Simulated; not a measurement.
**MnO2 (model structure): convergence and level of theory in optics**

How far do the settings move the optical read-outs of MnO2 (model structure)? The structure is a model built here, which may or may not match a known phase.

Main program and level: unnamed code; DFT, PBE+U, plane-wave PAW, default files, scalar-relativistic, independent-particle optical response without local fields.

## Step 1: The starting structure

The cell holds 3 atoms: 1 Mn and 2 O. Cell: a = 2.686 Å, b = 2.686 Å, c = 27.977 Å, α = 90.0°, β = 90.0°, γ = 60.0°. All S replaced by O in a single layer of MnS2. Vacuum lies along c. The height across the vacuum is the one that the program set for its solve, not the one typed.

## Step 2: Relaxation

Spectra hang on bond lengths, so the cell is first brought to its minimum.

This step: DFT, PBE+U, plane-wave PAW, default files, scalar-relativistic, relaxation.

Contents of input.yaml:

```yaml
crystal:
  lattice:
    - [2.68587308, 0.0, 0.0]
    - [1.34293654, 2.32603431, 0.0]
    - [0.0, 0.0, 18.61412791]
  atoms:
    - { symbol: Mn, position: [0.33333333, 0.33333333, 0.5], spin: 4.0 }
    - { symbol: O, position: [0.0, 0.0, 0.55609466] }
    - { symbol: O, position: [0.66666667, 0.66666667, 0.44390534] }
  periodic: [true, true, false]
magnetization:
  spin_polarized: true
kpoints:
  mp_grid: { grid: [11, 11, 1] }
scf:
  occupations: { method: fermi_dirac, width: 0.05 }
hamiltonian:
  xc: pbe
  pseudopotentials: { kind: paw }
  hubbard: [{ species: Mn, l: d, u_eff: 3.9 }]
output:
  forces: true
  stress: true
relax:
  f_tol: 0.02
  max_steps: 50
  cell: {}
```

Started as:

```bash
$ dft run input.yaml --threads 4 --pin off --max-ram 8192MiB --backend cpu --events-out ev --progress --plain --runs-dir out
```

Numbers of over 12 decimals in the logs are rounded to 6 here.

What it wrote:

```text
[...]
F+E_penalty+E_count = -5031.21257701 eV   max|allowed force component| = 1.896e-3 eV/Å   (the final SCF, on the basis selected at the relaxed cell)
  cell:  # Å, volume = 206.4585 Å³
    - [2.919130, 0.0, 0.0]
    - [1.459565, 2.528041, 0.0]
    - [0.0, 0.0, 27.976613]
  atoms:
    - { symbol: Mn, position: [0.333333, 0.333333, 0.332673] }
    - { symbol: O, position: [0, 0, 0.366709] }
    - { symbol: O, position: [0.666667, 0.666667, 0.298637] }
[key lines of the parts left out:]
SCF converged after 10 iterations
Magnetization: 3.0000 μB (15.0000 up, 12.0000 down)
Free energy (F): -5031.212577 eV
Fermi energy:    -7.346046 eV
P = ½ c Tr σ = 0.0292 N/m
```

Wall time 14 s (4 threads of Intel Xeon 6975P-C (Granite Rapids), shared host); peak memory 0.65 GiB; 48 s of CPU time.

With the open boundary the program solves in a cell lengthened to 28.0 Å along the normal; volumes below are of that cell.

The steps of the relaxation:

```tsv
step	energy less that of the first step (eV)	largest force component (eV/Å)	volume (Å³)
1	0.0000	0.1392	174.78
2	-0.4241	0.2910	191.23
3	-0.4971	0.0795	200.93
4	-0.4978	0.0092	202.47
5	-0.4977	0.0002	202.57
6*	-0.5611	0.0051	202.57
7	-0.5651	0.0025	205.70
8	-0.5647	0.0017	206.46
9*	-0.5680	0.0019	206.46
9*	-0.5680	0.0019	206.46
```

Relaxation steps marked * repeat the geometry before them on a plane-wave basis chosen anew for their cell, so energy and pressure can jump there.

The run keeps the 12 symmetry operations that it works with, so distortions that break them were not tested.

```tsv
cell as run	before	after	change
a (Å)	2.686	2.919	+8.7 %
b (Å)	2.686	2.919	+8.7 %
```

The atoms that moved most (Å, along periodic axes as changes of fractional coordinates times the final cell, across vacuum about the mean position):

```tsv
atom	dx	dy	dz	length
O3	0.000	0.000	0.092	0.092
O2	0.000	0.000	-0.092	0.092
```

Final coordinates:

```xyz
3
Lattice="2.9191 0.0000 0.0000 1.4596 2.5280 0.0000 0.0000 0.0000 27.9766" Properties=species:S:1:pos:R:3
Mn    1.4596    0.8427    9.3071
O     0.0000    0.0000   10.2593
O     2.9191    1.6854    8.3549
```

The relaxation ends with a largest force component of 0.0019 eV/Å.

## Step 3: Spectrum

With the density converged, the vertical transitions are summed over the zone.

This step: DFT, PBE+U, plane-wave PAW, default files, scalar-relativistic, independent-particle optical response without local fields.

Contents of input.yaml:

```yaml
crystal:
  lattice:
    - [2.919130445, 0.0, 0.0]
    - [1.4595652225, 2.5280411223, 0.0]
    - [0.0, 0.0, 16.9]
  atoms:
    - { symbol: Mn, position: [0.3333333333, 0.3333333333, 0.5], spin: 4.0 }
    - { symbol: O, position: [0.0, 0.0, 0.5563435715] }
    - { symbol: O, position: [0.6666666667, 0.6666666667, 0.4436564285] }
magnetization:
  spin_polarized: true
kpoints:
  mp_grid: { grid: [10, 10, 1] }
scf:
  occupations: { method: gaussian, width: 0.02 }
hamiltonian:
  xc: pbe
  pseudopotentials: { kind: paw }
  hubbard: [{ species: Mn, l: d, u_eff: 3.9 }]
output:
  optics:
    e_range: [0, 20]
    de: 0.05
    sigma: 0.1
    nscf_kmesh: { grid: [18, 18, 1] }
    bands: { spectra_wanted_up_to: 20 }
```

What it wrote:

```text
[...]
Crystal: 3 atoms, lattice volume = 124.717 Å³
Basis set: ecut = 420 eV, 2421 PW (Γ)
Bands: 20, of which v1, the nominal top of the filled ones, is band 14 counted from 1 (13 counted from 0)
[...]
k-points: 14 of 100
[...]
SCF 1 converged in 18 iterations: F = -5031.212576 eV  dr2 = 9.79e-13
[...]
SCF converged after 18 iterations
Magnetization: 3.0000 μB (15.0000 up, 12.0000 down)
[...]
Free energy (F): -5031.212576 eV
[...]
Fermi energy:    -3.293633 eV
[...]
(head of the table of spectra)
# eps_inf(xx yy zz) = 3.388961 3.388961 2.161245
# eps_inf_bands = all
# eps_inf_summed_bands(xx yy zz) = 3.349292 3.349292 2.119269
# eps_inf_completed(xx yy zz) = 3.388961 3.388961 2.161245
# k_sum = mesh_cells
# eps2_relative_error = 0.0008
# eps_inf_relative_error = 0.0041
# f_sum_n_eff(xx yy zz) = 12.329434 12.329434 11.965000 of n_electrons = 27.000000
# f_sum_n_eff_momentum_only(xx yy zz) = 9.501992 9.501992 9.377614
# n_bands = 48
# n_bands_set_by = photon_energy
# valid_up_to_ev = 27.103173
# evaluated_top_ev = 113.600000
# all_electron_strengths = true
# band_completion = completed
# lanczos_steps = 7
# wanted_up_to_ev = 20.000000
# change_inside_cells = 0.0011 (estimated)
```

Wall time 12 s (4 threads); peak memory 1 GiB.

Read-outs, printed or worked out from the files:

| Item | Value |
| --- | --- |
| magnetization | 3 μB |
| absolute magnetization | 3.626 μB |
| site moments | 2.862, -0.1394, -0.1394 μB |
| static polarisability along x | 3.213 Å |
| onset (0.5 % absorbance, or the direct gap if higher) | 2.072 eV |
| strongest absorbance peak | 4.852 eV |
| peak absorbance | 11.80 % |
| least direct gap on the mesh | 2.072 eV |
| bands summed | 48 |
| spectra valid up to | 27.10 eV |
| program's estimate of the k-sum error in Im epsilon | 0.08 % |
| electrons in the f-sum | 12.33 |

The absorbance of the free sheet, E ∥ x or y has structure finer than the step of the table below, so its rows give means over 0.5 eV, whole bins alone (the curve runs from 0 to 20 eV). Peaks (eV: height): 2.75: 10.8, 3.50: 10.7, 4.85: 11.8, 5.25: 9.88, 5.90: 10.2, 6.95: 7.59, 16.50: 11.3.

The absorbance of the free sheet, E ∥ x or y by photon energy; means over each step:

photon energy (eV), absorbance of the free sheet, E ∥ x or y (%) and a bar:
```
      1.5        0.0 
      2.0        2.6 ########
      2.5        6.0 ###################
      3.0        8.4 ##########################
      3.5        9.1 ############################
      4.0        6.1 ###################
      4.5        6.0 ###################
      5.0        9.7 ##############################
      5.5        8.2 ##########################
      6.0        9.3 #############################
      6.5        5.9 ##################
      7.0        6.8 #####################
      7.5        4.3 #############
      8.0        4.2 #############
      8.5        4.2 #############
      9.0        1.6 #####
      9.5        1.0 ###
     10.0        0.8 ##
     10.5        1.2 ####
     11.0        1.6 #####
     11.5        1.5 #####
     12.0        1.5 #####
     12.5        1.7 #####
     13.0        2.2 #######
     13.5        2.3 #######
     14.0        2.6 ########
     14.5        3.2 ##########
     15.0        3.9 ############
     15.5        5.1 ################
     16.0        6.2 ###################
     16.5        9.3 #############################
     17.0        7.5 #######################
     17.5        7.3 #######################
     18.0        7.2 #######################
     18.5        7.5 #######################
     19.0        6.5 ####################
     19.5        6.3 ####################
```

## Step 4: Settings drawn wide

A run with unusual but legal settings.

Edit input.yaml of step 3 so:

```diff
@@ -15,5 +15,6 @@
   occupations: { method: gaussian, width: 0.02 }
+  convergence: { dr2_threshold: 1.0e-08 }
 hamiltonian:
   xc: pbe
-  pseudopotentials: { kind: paw }
+  pseudopotentials: { kind: paw, source: jth }
   hubbard: [{ species: Mn, l: d, u_eff: 3.9 }]
```

What it wrote:

```text
[...]
Warning: scf.convergence.dr2_threshold = 1e-8 eV is looser than 1e-11 eV, the default for `output.optics` on PAW and all-electron files: empty levels that such a close leaves unsettled move lines of the spectra; leave scf.convergence.dr2_threshold unset, or set it to the tightest value that every SCF of the run reaches
[...]
Crystal: 3 atoms, lattice volume = 124.717 Å³
Basis set: ecut = 1380 eV, 14569 PW (Γ)
Bands: 20, of which v1, the nominal top of the filled ones, is band 14 counted from 1 (13 counted from 0)
[...]
k-points: 14 of 100
[...]
SCF 1 converged in 15 iterations: F = -5030.716109 eV  dr2 = 1.02e-10
[...]
SCF converged after 15 iterations
[...]
Magnetization: 3.0000 μB (15.0000 up, 12.0000 down)
[...]
Free energy (F): -5030.716109 eV
[...]
Fermi energy:    -3.192275 eV
[...]
(head of the table of spectra)
# eps_inf(xx yy zz) = 3.420815 3.420815 2.174220
# eps_inf_bands = all
# eps_inf_summed_bands(xx yy zz) = 3.381965 3.381965 2.133108
# eps_inf_completed(xx yy zz) = 3.420815 3.420815 2.174220
# k_sum = mesh_cells
# eps2_relative_error = 0.0009
# eps_inf_relative_error = 0.0040
# f_sum_n_eff(xx yy zz) = 12.626252 12.626252 12.283327 of n_electrons = 27.000000
# f_sum_n_eff_momentum_only(xx yy zz) = 10.576045 10.576045 10.458913
# n_bands = 48
# n_bands_set_by = photon_energy
# valid_up_to_ev = 27.159157
# evaluated_top_ev = 113.650000
# all_electron_strengths = true
# band_completion = completed
# lanczos_steps = 13
# wanted_up_to_ev = 20.000000
# change_inside_cells = 0.0012 (estimated)
```

Run time: 61 s. Hardware: 4 threads; peak memory 3.2 GiB.

Read-outs, printed or worked out from the files:

* absolute magnetization: 3.633 μB
* site moments: 2.859, -0.1414, -0.1414 μB
* static polarisability along x: 3.256 Å
* onset (0.5 % absorbance, or the direct gap if higher): 2.050 eV
* least direct gap on the mesh: 2.050 eV
* spectra valid up to: 27.16 eV
* program's estimate of the k-sum error in Im epsilon: 0.09 %
* electrons in the f-sum: 12.63

The absorbance of the free sheet has structure finer than the step of the table below, so its rows give means over 0.5 eV, whole bins alone (the curve runs from 0 to 20 eV). Peaks (eV: height): base run 2.75: 10.8, 3.50: 10.7, 4.85: 11.8, 5.25: 9.88, 5.90: 10.2, 6.95: 7.59, 16.50: 11.3; settings drawn wide 2.70: 10.9, 3.50: 10.7, 4.85: 11.8, 5.25: 9.92, 5.90: 10.2, 6.95: 7.69, 16.50: 11.4.

The runs together. Absorbance of the free sheet against photon energy; means over each step:

```tsv
photon energy (eV)	base run (%)	settings drawn wide (%)
1.5	0	1.4e-5
2.0	2.58	2.79
2.5	6.01	6.22
3.0	8.39	8.30
3.5	9.06	9.07
4.0	6.12	6.07
4.5	5.98	5.94
5.0	9.66	9.69
5.5	8.22	8.26
6.0	9.25	9.26
6.5	5.93	5.94
7.0	6.75	6.82
7.5	4.31	4.35
8.0	4.15	4.14
8.5	4.23	4.26
9.0	1.63	1.61
9.5	0.953	0.977
10.0	0.767	0.788
10.5	1.25	1.24
11.0	1.61	1.62
11.5	1.52	1.55
12.0	1.52	1.54
12.5	1.66	1.67
13.0	2.15	2.16
13.5	2.29	2.30
14.0	2.64	2.68
14.5	3.18	3.23
15.0	3.92	4.00
15.5	5.10	5.15
16.0	6.16	6.24
16.5	9.31	9.35
17.0	7.51	7.54
17.5	7.31	7.33
18.0	7.25	7.26
18.5	7.46	7.52
19.0	6.48	6.54
19.5	6.31	6.30
```

The static polarisability goes from 3.21 to 3.26 Å, the least direct gap goes from 2.07 to 2.05 eV, the onset goes from 2.07 to 2.05 eV and the strongest peak stays at 4.85 eV, at 5.0 times the base run's time.

## Step 5: Sum at the mesh points, 18×18×1

Without k·p interpolation the sum runs over the mesh points alone, as most programs do it; it is cheaper and noisier.

input.yaml, the sections that differ from step 4:

```yaml
scf:
  occupations: { method: gaussian, width: 0.02 }
hamiltonian:
  xc: pbe
  pseudopotentials: { kind: paw }
  hubbard: [{ species: Mn, l: d, u_eff: 3.9 }]
output:
  optics:
    e_range: [0, 20]
    de: 0.05
    sigma: 0.1
    nscf_kmesh: { grid: [18, 18, 1] }
    kdotp_interpolation: "off"
    bands: { spectra_wanted_up_to: 20 }
# crystal, magnetization, kpoints: as in step 4
```

What it wrote:

```text
[...]
Crystal: 3 atoms, lattice volume = 124.717 Å³
Basis set: ecut = 420 eV, 2421 PW (Γ)
Bands: 20, of which v1, the nominal top of the filled ones, is band 14 counted from 1 (13 counted from 0)
[...]
k-points: 14 of 100
[...]
SCF 1 converged in 18 iterations: F = -5031.212576 eV  dr2 = 9.79e-13
[...]
SCF converged after 18 iterations
Magnetization: 3.0000 μB (15.0000 up, 12.0000 down)
[...]
Free energy (F): -5031.212576 eV
[...]
Fermi energy:    -3.293633 eV
[...]
(head of the table of spectra)
# eps_inf(xx yy zz) = 3.388574 3.388574 2.161039
# eps_inf_bands = all
# eps_inf_summed_bands(xx yy zz) = 3.348906 3.348906 2.119062
# eps_inf_completed(xx yy zz) = 3.388574 3.388574 2.161039
# k_sum = mesh_points (output.optics.kdotp_interpolation: off)
# eps_inf_relative_error = 0.0079
# f_sum_n_eff(xx yy zz) = 12.328486 12.328486 11.963038 of n_electrons = 27.000000
# f_sum_n_eff_momentum_only(xx yy zz) = 9.501549 9.501549 9.380383
# n_bands = 48
# n_bands_set_by = photon_energy
# valid_up_to_ev = 27.103173
# evaluated_top_ev = 113.450000
# all_electron_strengths = true
# band_completion = completed
# lanczos_steps = 7
# wanted_up_to_ev = 20.000000
```

Elapsed: 6.7 s, on 4 threads; peak memory 0.78 GiB.

This step gave:

| Quantity | Value |
| --- | --- |
| absolute magnetization | 3.626 μB |
| site moments | 2.862, -0.1394, -0.1394 μB |
| static polarisability along x | 3.212 Å |
| least direct gap on the mesh | 2.072 eV |
| spectra valid up to | 27.10 eV |
| electrons in the f-sum | 12.33 |

The sum runs over mesh points 0.14 Å⁻¹ apart with no interpolation, so peaks are partly noise of the mesh and static values carry its error.

The absorbance of the free sheet has structure finer than the step of the table below, so its rows give means over 0.5 eV, whole bins alone (the curve runs from 0 to 20 eV). Peaks (eV: height): base run 2.75: 10.8, 3.50: 10.7, 4.85: 11.8, 5.25: 9.88, 5.90: 10.2, 6.95: 7.59, 16.50: 11.3; sum at the mesh points, 18×18×1 2.80: 10.3, 3.50: 10.7, 4.85: 11.8, 5.30: 10.3, 5.90: 10.3, 6.95: 8.04, 16.55: 10.7.

The runs together. Absorbance of the free sheet against photon energy; means over each step:

```tsv
photon energy (eV)	base run (%)	sum at the mesh points, 18×18×1 (%)
1.5	0	0
2.0	2.58	2.57
2.5	6.01	5.95
3.0	8.39	8.40
3.5	9.06	9.12
4.0	6.12	6.04
4.5	5.98	6.04
5.0	9.66	9.60
5.5	8.22	8.26
6.0	9.25	9.29
6.5	5.93	5.91
7.0	6.75	6.74
7.5	4.31	4.29
8.0	4.15	4.17
8.5	4.23	4.24
9.0	1.63	1.64
9.5	0.953	0.927
10.0	0.767	0.774
10.5	1.25	1.29
11.0	1.61	1.51
11.5	1.52	1.56
12.0	1.52	1.47
12.5	1.66	1.82
13.0	2.15	1.89
13.5	2.29	2.49
14.0	2.64	2.50
14.5	3.18	3.28
15.0	3.92	3.91
15.5	5.10	5.07
16.0	6.16	6.27
16.5	9.31	9.01
17.0	7.51	7.74
17.5	7.31	7.23
18.0	7.25	7.38
18.5	7.46	7.38
19.0	6.48	6.60
19.5	6.31	6.12
```

The static polarisability stays at 3.21 Å and the least direct gap stays at 2.07 eV, in 55 % of the base run's time.

## Step 6: One more variant

In this try the input is made faulty on purpose, to show what that does.

Edit input.yaml of step 5 so:

```diff
@@ -15,2 +15,3 @@
   occupations: { method: gaussian, width: 0.02 }
+  max_iter: 60
 hamiltonian:
@@ -23,5 +24,5 @@
     de: 0.05
-    sigma: 0.1
-    nscf_kmesh: { grid: [18, 18, 1] }
+    sigma: 0.05
+    nscf_kmesh: { grid: [6, 6, 1] }
+    bands: { spectra_wanted_up_to: 20 }
     kdotp_interpolation: "off"
-    bands: { spectra_wanted_up_to: 20 }
```

What it wrote:

```text
[...]
Crystal: 3 atoms, lattice volume = 124.717 Å³
Basis set: ecut = 420 eV, 2421 PW (Γ)
Bands: 20, of which v1, the nominal top of the filled ones, is band 14 counted from 1 (13 counted from 0)
Symmetry: 12 space group operations
[...]
k-points: 14 of 100
[...]
Starting moments: Σ|m| = 4 μB on 1 of 3 sites
[...]
SCF iter   1: F=—  HF=-5032.877905 eV  |F-HF|=—  |Δ(HF+E_count)|=         —  Δρ=6.49e-2 (↑6.49e-2 ↓5.49e-2)  dr2=1.45e1  dr2_m=7.26e-1  M=3.000 μB ∫|m|=3.693 μB  β_m=0.30  ethr=3.10e-3  ⟨swp⟩=8.0  Hψ=3211  notcnv=0
[...]
SCF iter  18: F=-5031.212576 eV  HF=-5031.212576 eV  |F-HF|=6.37e-12  |Δ(HF+E_count)|=  9.09e-12  Δρ=1.78e-8 (↑1.78e-8 ↓1.05e-8)  dr2=9.79e-13  dr2_m=3.07e-14  M=3.000 μB ∫|m|=3.625 μB  ethr=1.00e-12  ⟨swp⟩=2.0  Hψ=1023  notcnv=0
SCF 1 converged in 18 iterations: F = -5031.212576 eV  dr2 = 9.79e-13
[...]
NSCF: frozen V_eff on 7 k-points
SCF converged after 18 iterations
Magnetization: 3.0000 μB (15.0000 up, 12.0000 down)
Absolute magnetization: 3.6258 μB (∫|ρ↑−ρ↓|, with the PAW one-centre terms)
[...]
Per-site moments (μB) at R_I (Å): [(2.862198, 0.798498), (-0.139386, 0.798498), (-0.139386, 0.798498)]
Free energy (F): -5031.212576 eV
[...]
Internal energy: -5031.212576 eV  (E = F + TS)
E sigma→0 (E₀):  -5031.212576 eV
Fermi energy:    -3.293633 eV
[...]
--- Band table (eV; the first three rows and the last of 28) ---
  k-point 0 ↑: bands = [... 10 lower, -7.8473, -4.9535, -4.7367, -4.6743, -4.6743, -1.0591, -1.0591, 3.0108, ... 2 higher]
  k-point 1 ↑: bands = [... 10 lower, -7.9179, -5.2622, -4.7556, -4.6609, -4.4758, -1.3940, -1.1273, 3.3437, ... 2 higher]
  k-point 2 ↑: bands = [... 10 lower, -8.1436, -5.8357, -4.7466, -4.6030, -4.3870, -2.0662, -1.2491, 4.1924, ... 2 higher]
  k-point 13 ↓: bands = [... 10 lower, -6.0560, -5.7421, -0.7429, -0.4348, -0.2691, 0.3816, 0.4932, 9.1432, ... 2 higher]
Occupation matrices written to <dir>
```

The job ended after 3.2 s (4 threads; peak memory 0.45 GiB; 11 s of CPU time).

In the SCF lines HF is the Harris–Foulkes energy and dr2 the Hartree energy of the density residual, in eV; the loop may stop once dr2 is under the threshold and the program's other checks hold. Hψ counts applications of the Hamiltonian.

The run finished. A setting was moved off its sound value on purpose, so it serves as a test and not as the result.

The fault put into the input: a coarse mesh summed at its points with narrow lines (output.optics.kdotp_interpolation = "off", output.optics.nscf_kmesh.grid = [6, 6, 1] and output.optics.sigma = 0.05).

The base run's input doesn't have this fault.

The static polarisability goes from 3.21 to 3.11 Å and the least direct gap goes from 2.07 to 2.18 eV, in 26 % of the base run's time. The lines are 0.05 eV wide here and 0.1 eV there, which moves peaks by itself.

The absorbance of the free sheet has structure finer than the step of the table below, so its rows give means over 1 eV, whole bins alone (the curve runs from 0 to 20 eV). Peaks (eV: height): sound run 2.8: 10.8, 3.5: 10.7, 4.8: 11.8, 5.2: 9.88, 5.9: 10.2, 7.0: 7.59, 16.5: 11.3; this run 2.6: 17.4, 2.9: 19.5, 3.1: 17.9, 3.8: 17.7, 4.8: 15.0, 5.1: 18.6, 19.0: 15.9.

The runs together. Absorbance of the free sheet against photon energy; means over each step:

```tsv
photon energy (eV)	sound run (%)	this run (%)
1	0	0
2	2.16	1.22
3	8.60	9.21
4	6.82	6.79
5	8.51	7.58
6	8.08	7.69
7	5.74	5.67
8	4.42	4.63
9	2.07	2.03
10	0.897	1.07
11	1.52	1.39
12	1.53	1.65
13	2.08	1.89
14	2.66	2.66
15	3.91	4.26
16	6.78	5.85
17	7.91	8.50
18	7.38	6.98
19	6.63	6.41
```

(Part 1 of 2 ends here.)

[Logs are printed without paths, hosts, clocks, repeated set-up lines and the standing remarks that a program may print on its own settings, such as how far it seeks lower states.]

[Hosts, paths, dates, database ids (printed as entryN), source tags and the programs' standing remarks are cut or masked in the printed files.]
